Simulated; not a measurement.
**Bare LaAs nanocube (64 atoms), the geometry as built**

Geometry: the geometry as built. Computed with an electronic-structure code: Kohn-Sham DFT, PBE, PAW (set soft_2), plane waves; cutoff 420 eV, Γ point, gaussian smearing of 0.025 eV.

Cell vectors (Å):

```
19.227 0.000 0.000
0.000 19.227 0.000
0.000 0.000 19.227
```

Positions (Å):

```
1 As 4.980 4.959 4.992
2 As 5.023 4.953 11.137
3 La 5.019 4.966 8.069
4 La 4.989 5.008 14.241
5 As 5.019 11.136 5.019
6 La 4.976 8.080 4.984
7 As 5.003 8.091 8.062
8 As 5.017 11.180 11.173
9 La 5.023 8.059 11.132
10 La 4.999 11.178 8.096
11 As 5.013 8.039 14.251
12 La 4.987 11.148 14.250
13 La 5.036 14.209 4.993
14 As 5.015 14.246 8.089
15 La 5.004 14.250 11.184
16 As 5.010 14.219 14.189
17 La 8.076 4.979 5.003
18 As 11.143 5.023 5.000
19 La 8.053 5.001 11.174
20 As 11.174 5.025 11.172
21 La 11.131 5.016 8.045
22 As 8.093 5.014 8.061
23 La 11.143 4.969 14.253
24 As 8.091 4.999 14.237
25 La 8.047 11.153 4.981
26 As 11.132 11.158 5.004
27 La 11.139 8.077 4.985
28 As 8.069 8.062 5.036
29 La 8.057 8.083 8.056
30 As 11.164 8.045 8.061
31 La 8.065 11.142 11.155
32 As 11.178 11.164 11.149
33 La 11.151 8.043 11.153
34 As 8.084 8.062 11.186
35 La 11.129 11.145 8.054
36 As 8.067 11.156 8.100
37 La 8.086 8.102 14.245
38 As 11.119 8.068 14.218
39 La 11.133 11.167 14.243
40 As 8.027 11.143 14.256
41 La 11.156 14.256 4.999
42 As 8.103 14.230 5.022
43 La 8.094 14.222 8.060
44 As 11.156 14.246 8.068
45 La 11.146 14.232 11.121
46 As 8.106 14.239 11.159
47 La 8.049 14.240 14.220
48 As 11.134 14.256 14.240
49 La 14.192 4.956 4.979
50 La 14.221 4.993 11.141
51 As 14.213 5.000 8.090
52 As 14.232 5.028 14.263
53 La 14.231 11.149 4.991
54 As 14.274 8.059 4.986
55 La 14.233 8.102 8.027
56 La 14.238 11.168 11.137
57 As 14.247 8.120 11.169
58 As 14.246 11.163 8.067
59 La 14.209 8.071 14.273
60 As 14.221 11.135 14.222
61 As 14.227 14.232 5.029
62 La 14.273 14.223 8.059
63 As 14.260 14.256 11.148
64 La 14.224 14.221 14.224
```

**Question.** What force acts on each atom, and what charge does it carry?

Columns: atom, q, fx, fy, fz (forces in eV/Å, q the Löwdin charge in e).

```
1 -0.71 0.793 0.827 0.747
2 -0.62 -0.070 0.157 0.619
3 0.66 0.609 0.731 -0.521
4 0.66 1.529 1.421 -1.432
5 -0.61 -0.069 0.665 -0.048
6 0.66 0.726 -0.623 0.770
7 -0.52 -0.269 -0.307 -0.231
8 -0.52 -0.301 0.083 0.217
9 0.60 0.179 -0.063 0.241
10 0.58 0.212 0.066 -0.080
11 -0.62 -0.066 -0.548 -0.130
12 0.64 0.659 0.433 -0.727
13 0.66 1.371 -1.346 1.530
14 -0.62 0.023 -0.062 -0.719
15 0.64 0.705 -0.664 0.313
16 -0.68 0.605 -0.679 -0.550
17 0.65 -0.586 0.695 0.620
18 -0.60 0.622 -0.073 -0.087
19 0.58 0.129 0.183 0.078
20 -0.52 0.105 -0.384 0.150
21 0.56 0.265 0.130 0.143
22 -0.51 -0.362 -0.273 -0.186
23 0.65 0.544 0.778 -0.723
24 -0.62 -0.713 0.021 -0.013
25 0.58 0.095 0.062 0.339
26 -0.53 0.280 0.233 -0.295
27 0.58 0.213 -0.047 0.254
28 -0.51 -0.279 -0.191 -0.413
29 0.48 0.020 -0.123 0.114
30 -0.42 0.081 0.019 -0.224
31 0.49 0.085 0.172 0.191
32 -0.43 0.007 0.118 0.165
33 0.49 0.245 0.164 0.102
34 -0.42 -0.263 -0.129 0.000
35 0.50 0.256 0.115 0.063
36 -0.41 -0.195 0.168 -0.344
37 0.56 -0.154 -0.312 -0.187
38 -0.52 0.339 -0.196 0.296
39 0.60 0.190 0.100 -0.344
40 -0.52 -0.123 0.347 0.163
41 0.64 0.549 -0.737 0.699
42 -0.61 -0.720 -0.049 -0.121
43 0.57 -0.157 -0.159 0.089
44 -0.52 0.279 0.154 -0.308
45 0.58 0.266 -0.232 0.278
46 -0.52 -0.399 0.172 0.201
47 0.64 -0.297 -0.664 -0.634
48 -0.63 0.623 -0.121 -0.095
49 0.67 -1.347 1.580 1.557
50 0.65 -0.625 0.828 0.581
51 -0.62 -0.033 0.021 -0.760
52 -0.70 -0.770 0.627 -0.760
53 0.65 -0.695 0.489 0.669
54 -0.63 -0.202 -0.599 -0.044
55 0.59 -0.207 -0.269 0.186
56 0.57 -0.241 0.046 0.223
57 -0.53 0.141 -0.432 0.128
58 -0.52 0.138 0.223 -0.335
59 0.64 -0.639 -0.443 -0.817
60 -0.62 -0.091 0.727 0.012
61 -0.69 -0.697 -0.736 0.594
62 0.64 -0.753 -0.607 -0.356
63 -0.63 -0.105 -0.062 0.614
64 0.66 -1.457 -1.422 -1.461
```

 The Löwdin charges lack the electrons that the projection spills, 0.019 e an atom on average.

The r.m.s. force component is 0.541 eV/Å; the longest force, 2.59 eV/Å, acts on La49.

Measured cost: 4 min on 4 threads of Arm Neoverse V1, shared host (SCF and DOS, PBE, LaAs, 64 atoms, k-mesh 1×1×1, cutoff 420 eV).

[Logs are printed without paths, hosts, clocks, repeated set-up lines and the standing remarks that a program may print on its own settings, such as how far it seeks lower states.]

[Hosts, paths, dates, database ids (printed as entryN), source tags and the programs' standing remarks are cut or masked in the printed files.]
